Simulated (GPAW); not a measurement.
Consider NbPS (Immm).

```xyz
6
Lattice="-1.7190 2.3625 5.9400 1.7190 -2.3625 5.9400 1.7190 2.3625 -5.9400" Properties=species:S:1:pos:R:3 pbc="T T T"
Nb    0.0000    2.3625    1.4636
Nb    1.7190    0.0000    4.4764
S     0.0000    0.0000    2.5186
S     0.0000    0.0000    9.3614
P     0.0000    1.2521    5.9400
P     1.7190    1.1104    0.0000
```

Absorber: atom 5, with 1 P at 2.22 Å, 1 P at 2.50 Å and 4 Nb at 2.58 Å (6-fold, site symmetry m2m). Method: GPAW, LDA, excited-electron core hole (neutral cell), 24-atom cell with 6.6 Å between holes, 4×3×3 k points, dipole transitions, Gaussian full width 0.9 eV up to 4 eV, rising linearly to 3.5 eV at 25 eV.

Where do the maxima of the P K edge fall?

Main maxima up to 24 eV above the zero (height): 2.7 eV (1.93), 3.9 eV (1.92), 7.3 eV (0.99), 9.8 eV (1.00) and 19.1 eV (0.89). A K edge sees empty p states on the absorber. The total-energy difference is 2147.25 eV. One term is added: -15.84 eV, since the hole is spin-paired here and a spin-polarised one costs that much less in the free atom (computed apart). The photon energy is then 2131.41 eV. The functional leaves an error in such absolute values: in the free atom LDA prices this hole 8.5 eV below PBE (computed apart), and PBE is itself good to a few eV.

The P K spectrum (energy from the lowest empty level; intensity scaled to a mean of 1 over the first 20 eV; polarised curves are means over the symmetry-equivalent atoms):

```
E (eV)  isotropic  ε ∥ x  ε ∥ y  ε ∥ z
 -2.00       0.00   0.00   0.00   0.00
 -1.25       0.00   0.00   0.00   0.00
 -0.50       0.12   0.07   0.22   0.09
  0.25       0.79   0.50   1.08   0.77
  1.00       0.98   0.71   1.21   1.02
  1.75       1.76   1.43   1.83   2.01
  2.50       1.91   1.99   1.93   1.80
  3.25       1.75   1.70   1.93   1.61
  4.00       1.90   1.79   2.62   1.29
  4.75       1.05   0.98   1.37   0.81
  5.50       0.73   0.58   1.27   0.34
  6.25       0.86   0.60   1.64   0.32
  7.00       0.98   0.66   1.75   0.54
  7.75       0.95   0.66   1.36   0.84
  8.50       0.88   0.84   0.85   0.96
  9.25       0.96   1.19   0.60   1.09
 10.00       0.99   1.22   0.51   1.24
 10.75       0.93   1.09   0.51   1.20
 11.50       0.86   1.02   0.49   1.07
 12.25       0.78   0.95   0.44   0.95
 13.00       0.73   0.86   0.46   0.86
 13.75       0.70   0.77   0.56   0.78
 14.50       0.71   0.74   0.67   0.71
 15.25       0.74   0.77   0.77   0.67
 16.00       0.76   0.77   0.86   0.65
 16.75       0.78   0.73   0.96   0.65
 17.50       0.82   0.69   1.07   0.69
 18.25       0.86   0.70   1.13   0.76
 19.00       0.89   0.73   1.12   0.83
 19.75       0.87   0.74   1.03   0.85
 20.50       0.83   0.73   0.91   0.84
 21.25       0.79   0.73   0.82   0.81
 22.00       0.76   0.74   0.77   0.78
 22.75       0.75   0.74   0.74   0.76
 23.50       0.74   0.73   0.73   0.75
 24.25       0.73   0.74   0.71   0.75
 25.00       0.74   0.78   0.68   0.75
 25.75       0.75   0.84   0.66   0.76
 26.50       0.77   0.89   0.65   0.78
 27.25       0.80   0.92   0.67   0.81
 28.00       0.82   0.92   0.69   0.84
 28.75       0.82   0.88   0.70   0.88
 29.50       0.80   0.82   0.69   0.89
 30.25       0.76   0.77   0.65   0.87
 31.00       0.72   0.72   0.61   0.83
```

The unit cell's mesh shows no gap over 0.35 eV. That is right for a metallic compound; for a small-gap or correlated insulator it would be the fault of the functional or of the assumed magnetic order, and the hole would be screened too well. The mesh is coarse (0.33 Å⁻¹ between points), so small maxima may be mesh ripples. Lifetime broadening is put in by hand, and intensities beyond about 20 eV depend on it and on the partial waves; weight that the partial waves miss at high energy is lost. The structure is a published determination, not relaxed.

What the underlying runs cost (GPAW, LDA, NbPS, cutoff 430 eV), all on 4 MPI ranks of Arm Neoverse V2, shared host:

| run | atoms | k-mesh | spectrum's k-mesh | empty bands | core hole | wall time |
| --- | --- | --- | --- | --- | --- | --- |
| SCF | 6 | 9×9×9 | – | – | – | 63 s |
| core-level spectrum | 24 | 3×3×2 | 4×3×3 | 272 | XCH | 14 min |

[Banner, clock and machine lines of the logs are left out without a mark of their own.]

[Logs are printed without paths, hosts, clocks, repeated set-up lines and the standing remarks that a program may print on its own settings, such as how far it seeks lower states.]

[Hosts, paths, dates, database ids (printed as entryN), source tags and the programs' standing remarks are cut or masked in the printed files.]

[Lists of maxima count a maximum above −3 eV only where it reaches 4 % of the highest in the window and stands out from its surroundings by 2 % of it (1.5 % where it reaches 55 %); shoulders and weaker maxima are passed over, and of the rest the first, up to two pre-edge ones and the few strongest are named.]
